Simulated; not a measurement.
# SrBr2 (Pnma): V_Br (site 1), q = +1

One charge state (+1) of a vacancy in SrBr2 (Pnma), run in a cell of 72 host atoms with 1 Br taken out.

Method: plane-wave PAW DFT, PBEsol; relaxation and single points of a defect supercell at fixed charge in a uniform background.

**1. Starting point**

The cell holds 71 atoms: 24 Sr and 47 Br. Its edges and angles: a = 11.228 Å, b = 14.057 Å, c = 15.403 Å, α = 90.0°, β = 90.0°, γ = 90.0°. It derives from SrBr2 (space group Pnma). Nearest the centre at fractional (0.625, 0.417, 0.440): Sr4 at 3.04 Å, Sr28 at 3.04 Å, Sr36 at 3.05 Å, Br11 at 3.79 Å, Br34 at 3.79 Å, Br30 at 3.84 Å, Br41 at 3.87 Å, Br5 at 4.06 Å. The cell carries charge +1.

Structure file:

```xyz
71
Lattice="11.2284 0.0000 0.0000 0.0000 14.0567 0.0000 0.0000 0.0000 15.4034" Properties=species:S:1:pos:R:3 pbc="T T T"
Sr    9.3400    1.1714    1.0496
Sr    1.8883    3.5142    6.6521
Sr    3.7258    1.1714    2.8012
Sr    7.5025    3.5142    4.9005
Br    4.3842    3.5142    4.7567
Br    6.8442    1.1714    2.9450
Br    1.4026    1.1714    4.7745
Br    1.2300    1.1714    0.9059
Br    7.0168    1.1714    6.7780
Br    9.8258    3.5142    2.9272
Br    9.9984    3.5142    6.7958
Br    4.2116    3.5142    0.9236
Sr    9.3400    1.1714    8.7513
Sr    1.8883    3.5142   14.3538
Sr    3.7258    1.1714   10.5029
Sr    7.5025    3.5142   12.6022
Br    4.3842    3.5142   12.4584
Br    6.8442    1.1714   10.6466
Br    1.4026    1.1714   12.4762
Br    1.2300    1.1714    8.6076
Br    7.0168    1.1714   14.4797
Br    9.8258    3.5142   10.6289
Br    9.9984    3.5142   14.4975
Br    4.2116    3.5142    8.6253
Sr    9.3400    5.8570    1.0496
Sr    1.8883    8.1997    6.6521
Sr    3.7258    5.8570    2.8012
Sr    7.5025    8.1997    4.9005
Br    4.3842    8.1997    4.7567
Br    6.8442    5.8570    2.9450
Br    1.4026    5.8570    4.7745
Br    1.2300    5.8570    0.9059
Br    9.8258    8.1997    2.9272
Br    9.9984    8.1997    6.7958
Br    4.2116    8.1997    0.9236
Sr    9.3400    5.8570    8.7513
Sr    1.8883    8.1997   14.3538
Sr    3.7258    5.8570   10.5029
Sr    7.5025    8.1997   12.6022
Br    4.3842    8.1997   12.4584
Br    6.8442    5.8570   10.6466
Br    1.4026    5.8570   12.4762
Br    1.2300    5.8570    8.6076
Br    7.0168    5.8570   14.4797
Br    9.8258    8.1997   10.6289
Br    9.9984    8.1997   14.4975
Br    4.2116    8.1997    8.6253
Sr    9.3400   10.5425    1.0496
Sr    1.8883   12.8853    6.6521
Sr    3.7258   10.5425    2.8012
Sr    7.5025   12.8853    4.9005
Br    4.3842   12.8853    4.7567
Br    6.8442   10.5425    2.9450
Br    1.4026   10.5425    4.7745
Br    1.2300   10.5425    0.9059
Br    7.0168   10.5425    6.7780
Br    9.8258   12.8853    2.9272
Br    9.9984   12.8853    6.7958
Br    4.2116   12.8853    0.9236
Sr    9.3400   10.5425    8.7513
Sr    1.8883   12.8853   14.3538
Sr    3.7258   10.5425   10.5029
Sr    7.5025   12.8853   12.6022
Br    4.3842   12.8853   12.4584
Br    6.8442   10.5425   10.6466
Br    1.4026   10.5425   12.4762
Br    1.2300   10.5425    8.6076
Br    7.0168   10.5425   14.4797
Br    9.8258   12.8853   10.6289
Br    9.9984   12.8853   14.4975
Br    4.2116   12.8853    8.6253
```

The host's dielectric constants go in as inputs: (3.26, 3.26, 3.29) for the electrons alone, (6.43, 6.55, 6.35) with the ions, from a response run on this crystal (DFPT, PBEsol) at that run's own cell.

The cell's shortest repeat is 11.2 Å.

**2. Relaxing the atoms, PBEsol**

Each atom starts 0.05 Å or so off its site in a random direction: a symmetric start keeps its symmetry, and would miss off-centre moves and Jahn–Teller distortions. Forces are taken at one point at (¼, ¼, ¼). The cell holds 1 electron fewer than the neutral one, with a uniform background that keeps it neutral on the whole.

Contents of qp1.relax/input.yaml:

```yaml
crystal:
  lattice:
    - [11.2283681, 0.0, 0.0]
    - [0.0, 4.68556281, 0.0]
    - [0.0, 0.0, 7.70168959]
  atoms:
    - { symbol: Sr, position: [0.83182333, 0.25, 0.13628497] }
    - { symbol: Sr, position: [0.16817667, 0.75, 0.86371503] }
    - { symbol: Sr, position: [0.33182333, 0.25, 0.36371503] }
    - { symbol: Sr, position: [0.66817667, 0.75, 0.63628497] }
    - { symbol: Br, position: [0.39045606, 0.75, 0.61762279] }
    - { symbol: Br, position: [0.60954394, 0.25, 0.38237721] }
    - { symbol: Br, position: [0.12491414, 0.25, 0.6199282] }
    - { symbol: Br, position: [0.10954394, 0.25, 0.11762279] }
    - { symbol: Br, position: [0.62491414, 0.25, 0.8800718] }
    - { symbol: Br, position: [0.87508586, 0.75, 0.3800718] }
    - { symbol: Br, position: [0.89045606, 0.75, 0.88237721] }
    - { symbol: Br, position: [0.37508586, 0.75, 0.1199282] }
  supercell: [1, 3, 2]
  defects: [{ vacancy: 32 }]
total_charge: 1
basis:
  ecutwfc: 420
  xc_grid: 2
hamiltonian:
  xc: pbesol
  pseudopotentials: { kind: paw, paw: { folder: soft_1 }, xc_functional: pbe }
kpoints:
  mp_grid: { grid: [1, 1, 1], shift: [0.25, 0.25, 0.25] }
scf:
  occupations: { method: fixed }
  max_iter: 80
output:
  forces: true
  charged_corrections: { epsilon: [3.26, 3.26, 3.29], static_epsilon: [6.43, 6.55, 6.35] }
relax:
  f_tol: 0.02
  max_steps: 80
  random_displacement: { amplitude: 0.05, seed: 7257 }
checkpoint:
  write: "../qp1.relax.run"
  compress: false
  write_wavefunctions: true
  write_every: 100000
```

Command:

```sh
$ dft run input.yaml --threads 4 --pin off --max-ram 15073MiB --backend cpu --events-out ev --progress --plain --runs-dir out
```

Numbers of over 12 decimals in the logs are rounded to 6 here.

The log of the run:

```text
[... repeated set-up lines and file paths are left out, and long positions are rounded to six places ...]
Engine: dft, aarch64-unknown-linux-gnu
Pseudopotentials: kind: paw
Pseudopotential: Sr, paw, valence charge 10, recommended cutoff 420 eV (normal), soft_1/Sr.paw
Pseudopotential: Br, paw, valence charge 7, recommended cutoff 420 eV (normal), soft_1/Br.paw
Functional definition: PBEsol
  exchange = pbesol_x
  correlation = pbesol_c
Crystal: 71 atoms, lattice volume = 2431.172 Å³
Basis set: ecut = 420 eV, 47533 PW (Γ), exchange–correlation on 160×192×216 points (8 copies of the dense FFT grid, shifted against one another)
Bands: 355, of which v1, the nominal top of the filled ones, is band 284 counted from 1 (283 counted from 0)
Symmetry: 1 space group operations
k-points: 1
Non-local potential: Sr, projectors of the file, l = 0: 3, l = 1: 2, l = 2: 2
Non-local potential: Br, projectors of the file, l = 0: 2, l = 1: 2, l = 2: 2
PAW form: soft (Blöchl's): semilocal exchange-correlation on the pseudo side does not see the compensation charge
PAW frozen core: Sr, regenerated for the run's functional, and the local potential with it (the file was generated under x = pbe(κ = 0.804, μ = 0.219515), c = pbe(β = 0.066725))
PAW frozen core: Br, regenerated for the run's functional, and the local potential with it (the file was generated under x = pbe(κ = 0.804, μ = 0.219515), c = pbe(β = 0.066725))
PAW one-centre angular grid: Sr, 110 points (default); XC on 64 Gauss nodes
PAW one-centre angular grid: Br, 110 points (default); XC on 64 Gauss nodes
Initial density: superposition of atomic densities (chi_scale 0.1, normalization cell, long waves kept (reshape's long-wave potential 0.19 eV rms))
Initial wavefunctions: pseudopotential atomic-orbital guess
Functional: x = pbesol(κ = 0.804, μ = 0.123457), c = pbesol(β = 0.046)
SCF iter   1: F=—  HF=-212617.790013 eV  |F-HF|=—  |Δ(HF+E_count)|=         —  Δρ=3.80e-2  dr2=8.95e1  ethr=3.10e-3  ⟨swp⟩=12.0  Hψ=1403  notcnv=0  defer=68
preconditioner: auto → Resta (q_TF=auto, 2.141 Å⁻¹)  ε∞=3.5  [insulator: Δε(μ)=2.471 eV  Ē_g=9.216 eV  n_scr=396 (ndim 8)  ℏωp=14.6 eV  f_vac=0.017  ε∞_Penn≈3.5]
SCF iter   2: F=—  HF=-212590.088232 eV  |F-HF|=—  |Δ(HF+E_count)|=    2.77e1  Δρ=1.46e-2  dr2=1.45e1  ethr=3.10e-3  ⟨swp⟩=6.0  Hψ=938  notcnv=0  defer=69
SCF iter   3: F=—  HF=-212584.618662 eV  |F-HF|=—  |Δ(HF+E_count)|=    5.47e0  Δρ=5.11e-3  dr2=1.37e0  ethr=2.55e-3  ⟨swp⟩=5.0  Hψ=562  notcnv=0  defer=68
SCF iter   4: F=—  HF=-212584.537405 eV  |F-HF|=—  |Δ(HF+E_count)|=   8.13e-2  Δρ=1.56e-3  dr2=1.11e-1  ethr=2.42e-4  ⟨swp⟩=4.0  Hψ=646  notcnv=0  defer=69
SCF iter   5: F=—  HF=-212584.575915 eV  |F-HF|=—  |Δ(HF+E_count)|=   3.85e-2  Δρ=3.92e-4  dr2=9.88e-3  ethr=1.95e-5  ⟨swp⟩=5.0  Hψ=447  notcnv=0  defer=69
SCF iter   6: F=—  HF=-212584.594381 eV  |F-HF|=—  |Δ(HF+E_count)|=   1.85e-2  Δρ=1.44e-4  dr2=8.92e-4  ethr=1.74e-6  ⟨swp⟩=5.0  Hψ=623  notcnv=0  defer=69
SCF iter   7: F=—  HF=-212584.596148 eV  |F-HF|=—  |Δ(HF+E_count)|=   1.77e-3  Δρ=4.09e-5  dr2=9.41e-5  ethr=1.57e-7  ⟨swp⟩=4.0  Hψ=554  notcnv=0  defer=69
SCF iter   8: F=—  HF=-212584.596412 eV  |F-HF|=—  |Δ(HF+E_count)|=   2.64e-4  Δρ=1.23e-5  dr2=8.92e-6  ethr=1.76e-9  ⟨swp⟩=5.0  Hψ=1475  notcnv=0
SCF iter   9: F=-212584.596451 eV  HF=-212584.596449 eV  |F-HF|=2.28e-6  |Δ(HF+E_count)|=   3.70e-5  Δρ=3.72e-6  dr2=6.74e-7  ethr=1.57e-9  ⟨swp⟩=2.0  Hψ=1194  notcnv=0
SCF 1 converged in 9 iterations: F = -212584.596451 eV  dr2 = 6.74e-7
  greatest PAW one-centre occupation: 0.986 electrons in one spin orbital (limit 2), on the Sr atom at site 37 (counted from 0), in its partial waves of l = 0
relax step   1: F+E_penalty+E_count = -212584.59645092 eV  Δ(F+E_penalty+E_count) = +0.000e0 eV  max|allowed force component| = 6.771e-1 eV/Å  Δτ_max = 0.0000 Å  (9 SCF iters, dr2 threshold 1.00e-5 eV, accepted)
[... the SCF cycles and remarks between the steps are left out from here to the last step ...]
relax step   2: F+E_penalty+E_count = -212585.24104414 eV  Δ(F+E_penalty+E_count) = -6.446e-1 eV  max|allowed force component| = 1.782e-1 eV/Å  Δτ_max = 0.1948 Å  (6 SCF iters, dr2 threshold 2.87e-5 eV, accepted)
relax step   3: F+E_penalty+E_count = -212585.38651981 eV  Δ(F+E_penalty+E_count) = -1.455e-1 eV  max|allowed force component| = 8.504e-2 eV/Å  Δτ_max = 0.2000 Å  (7 SCF iters, dr2 threshold 1.99e-6 eV, accepted)
relax step   4: F+E_penalty+E_count = -212585.40511293 eV  Δ(F+E_penalty+E_count) = -1.859e-2 eV  max|allowed force component| = 2.689e-2 eV/Å  Δτ_max = 0.0901 Å  (6 SCF iters, dr2 threshold 5.01e-7 eV, accepted)
SCF iter   1: F=—  HF=-212585.406729 eV  |F-HF|=—  |Δ(HF+E_count)|=         —  Δρ=3.31e-4  dr2=4.12e-3  ethr=9.21e-6  ⟨swp⟩=7.0  Hψ=795  notcnv=0  defer=69
SCF iter   2: F=—  HF=-212585.405864 eV  |F-HF|=—  |Δ(HF+E_count)|=   8.65e-4  Δρ=1.46e-4  dr2=5.74e-4  ethr=7.25e-7  ⟨swp⟩=2.0  Hψ=638  notcnv=0  defer=69
SCF iter   3: F=—  HF=-212585.405715 eV  |F-HF|=—  |Δ(HF+E_count)|=   1.49e-4  Δρ=3.88e-5  dr2=2.52e-5  ethr=1.01e-7  ⟨swp⟩=3.0  Hψ=708  notcnv=0  defer=69
SCF iter   4: F=—  HF=-212585.406112 eV  |F-HF|=—  |Δ(HF+E_count)|=   3.97e-4  Δρ=6.65e-6  dr2=2.27e-6  ethr=4.44e-9  ⟨swp⟩=2.0  Hψ=569  notcnv=0  defer=69
SCF iter   5: F=—  HF=-212585.406113 eV  |F-HF|=—  |Δ(HF+E_count)|=   1.41e-6  Δρ=2.44e-6  dr2=2.59e-7  ethr=4.00e-10  ⟨swp⟩=2.0  Hψ=571  notcnv=0  defer=69
SCF iter   6: F=-212585.406114 eV  HF=-212585.406114 eV  |F-HF|=2.78e-8  |Δ(HF+E_count)|=   4.15e-7  Δρ=7.68e-7  dr2=3.75e-8  ethr=1.76e-11  ⟨swp⟩=4.0  Hψ=1187  notcnv=0
SCF 5 converged in 6 iterations: F = -212585.406114 eV  dr2 = 3.75e-8
relax step   5: F+E_penalty+E_count = -212585.40611392 eV  Δ(F+E_penalty+E_count) = -1.001e-3 eV  max|allowed force component| = 5.589e-3 eV/Å  Δτ_max = 0.0226 Å  (6 SCF iters, accepted)
NSCF: frozen V_eff on 1 k-points
the band table was solved once a step of the walk had ended and its energy, with any forces and stress, was formed, with the checks that follow a solve (1902 applications of the Hamiltonian). They found nothing against the state; [...]
SCF converged after 6 iterations
Free energy (F): -212585.406114 eV
Harris-Foulkes:  -212585.406114 eV  (|F-HF|=2.78e-8)
Internal energy: -212585.406114 eV  (E = F + TS)
E sigma→0 (E₀):  -212585.406114 eV
Fermi energy:    2.689200 eV
--- Per-component energies (eV) ---
  E_band       = -3768.310701
  E_kinetic    = 11793.654084
  E_local      = -29039.331256  (includes V_loc(G=0)·N_el)
  E_nonlocal   = 8060.500632
  E_hartree    = 7792.867148
  E_xc         = -13351.052601
  E_vxc        = -8879.057740  (∫ρ·V_xc dr)
  E_paw        = -170003.073397  (= ΣΔE_a)
  E_vpaw       = -1289.812148  (= ΣTr[D̂ρ^β])
  E_aug_tail   = -0.000399  (compensation charges beyond the density's cutoff)
  E_ewald      = -27846.531409
  E_core_change = 7.561083  (= ΣΔE_core)
  E_smearing   = -0.000000  (= −TS)
  E_closure    = 0.000000  (closes the sum)
  E_deformation_potential = 10.673072  (in the stress; not in F)
  Σ components = -212585.406114   (vs F -212585.406114, Δ=0.00e0)
--- Forces (eV/Å), atoms counted from 1 ---
  atom   1  Sr    -0.00044701     0.00111384     0.00242833
  atom   2  Sr     0.00056826     0.00081627    -0.00186556
  [... 1 atom left out ...]
  atom   4  Sr     0.00090802    -0.00134871     0.00138873
  atom   5  Br     0.00039926     0.00006346     0.00018897
  [... 5 atoms left out ...]
  atom  11  Br    -0.00025322     0.00362462     0.00104507
  [... 16 atoms left out ...]
  atom  28  Sr     0.00061243    -0.00009672     0.00104049
  atom  29  Br     0.00005380     0.00051919    -0.00012730
  atom  30  Br     0.00006697    -0.00051008    -0.00017676
  [... 3 atoms left out ...]
  atom  34  Br    -0.00022482    -0.00269158     0.00054483
  [... 1 atom left out ...]
  atom  36  Sr     0.00302728    -0.00098731    -0.00117345
  [... 4 atoms left out ...]
  atom  41  Br     0.00191377     0.00019888    -0.00015273
  [... 5 atoms left out ...]
  atom  47  Br    -0.00017208     0.00123979     0.00036011
  [... 24 atoms left out ...]
  max |Σ_I F_I| component: 1.59e-4 eV/Å
--- Charged-cell corrections in eV (Makov–Payne, q = +1.000 e, ε = [6.430, 6.550, 6.350]) ---
  F (periodic)     = -212585.406114  (uncorrected; the corrections below are reported, never added to it)
  E_corr1          = +0.229233  (monopole, q²α_M/2ε̄L, of the cell on which ε is isotropic)
  F Makov-Payne    = -212585.176881  (F + E_corr1; no measured alignment; for a localised charge, not one spread in a band: unchecked)
  no potential alignment in this run, which stands beside a crystal: run the host's input off dft write-host-input, and read the two finished runs by dft place-levels (neither reads a slab, a wire or a sheet, whose cell leaves a vacuum)
--- Band table (eV) ---
  k-point 0: bands = ["-30.6858", "-30.6853", "-30.6038", "-30.5093", [... 347 left out ...] "9.3904", "9.4153", "9.4306", "9.4460"]
--- Relaxed structure (5 steps of the walk, 5 accepted, 0 SCFs on fresh bases) ---
  F+E_penalty+E_count = -212585.40611392 eV   max|allowed force component| = 5.589e-3 eV/Å
  atoms:
    - { symbol: Sr, position: [0.834551, 0.080802, 0.064668] }
    - { symbol: Sr, position: [0.165232, 0.249939, 0.430077] }
    [... 1 atom left out ...]
    - { symbol: Sr, position: [0.668437, 0.234069, 0.310140] }
    - { symbol: Br, position: [0.392803, 0.249704, 0.309987] }
    [... 5 atoms left out ...]
    - { symbol: Br, position: [0.867193, 0.267261, 0.447779] }
    [... 16 atoms left out ...]
    - { symbol: Sr, position: [0.668481, 0.599198, 0.310151] }
    - { symbol: Br, position: [0.392840, 0.583516, 0.310007] }
    - { symbol: Br, position: [0.616210, 0.416652, 0.208813] }
    [... 3 atoms left out ...]
    - { symbol: Br, position: [0.867256, 0.565896, 0.447788] }
    [... 1 atom left out ...]
    - { symbol: Sr, position: [0.855696, 0.416597, 0.595214] }
    [... 4 atoms left out ...]
    - { symbol: Br, position: [0.616151, 0.416570, 0.689515] }
    [... 5 atoms left out ...]
    - { symbol: Br, position: [0.375891, 0.581353, 0.557272] }
    [... 24 atoms left out ...]
```

Elapsed: 4.5 min, on 4 threads of Arm Neoverse V1, shared host; peak memory 4.3 GiB; 17 min of CPU time.

Relaxation path:

```csv
step,energy less that of the first step (eV),largest force component (eV/Å)
1,0.0000,0.6771
2,-0.6446,0.1782
3,-0.7901,0.0850
4,-0.8087,0.0269
5,-0.8097,0.0056
```

The atoms that moved most (Å, from the sites as typed, ahead of the random displacement, the mean shift of all atoms taken out):

```csv
atom,dx,dy,dz,length
Sr36,0.271,0.000,0.416,0.497
Br11,-0.258,0.244,0.101,0.369
Br34,-0.258,-0.244,0.101,0.369
Br30,0.078,0.001,0.271,0.282
Sr28,0.006,0.224,-0.124,0.256
Sr4,0.006,-0.223,-0.124,0.255
Br45,0.077,0.136,0.140,0.210
Br22,0.077,-0.136,0.140,0.210
```

The largest force component ends at 0.0056 eV/Å, within the tolerance of 0.02 eV/Å. The energy fell by 0.81 eV, counted from the randomly displaced start.

Neighbours of the ideal centre at the end:

```csv
atom,distance (Å)
Sr28,3.290
Sr4,3.291
Br34,3.438
Br11,3.439
Sr36,3.525
Br30,3.563
Br41,3.844
Br29,4.038
Br5,4.039
Br47,4.054
Br24,4.057
```

(Continued in part 2 of 2.)

[Logs are printed without paths, hosts, clocks, repeated set-up lines and the standing remarks that a program may print on its own settings, such as how far it seeks lower states.]

[Hosts, paths, dates, database ids (printed as entryN), source tags and the programs' standing remarks are cut or masked in the printed files.]

[A defect's name tells the site on which it was built; relaxed atoms can leave that site.]

[For some hosts the program warned that the k-mesh of the response run may be too coarse for force constants and the static dielectric constant; such warnings are not shown here.]
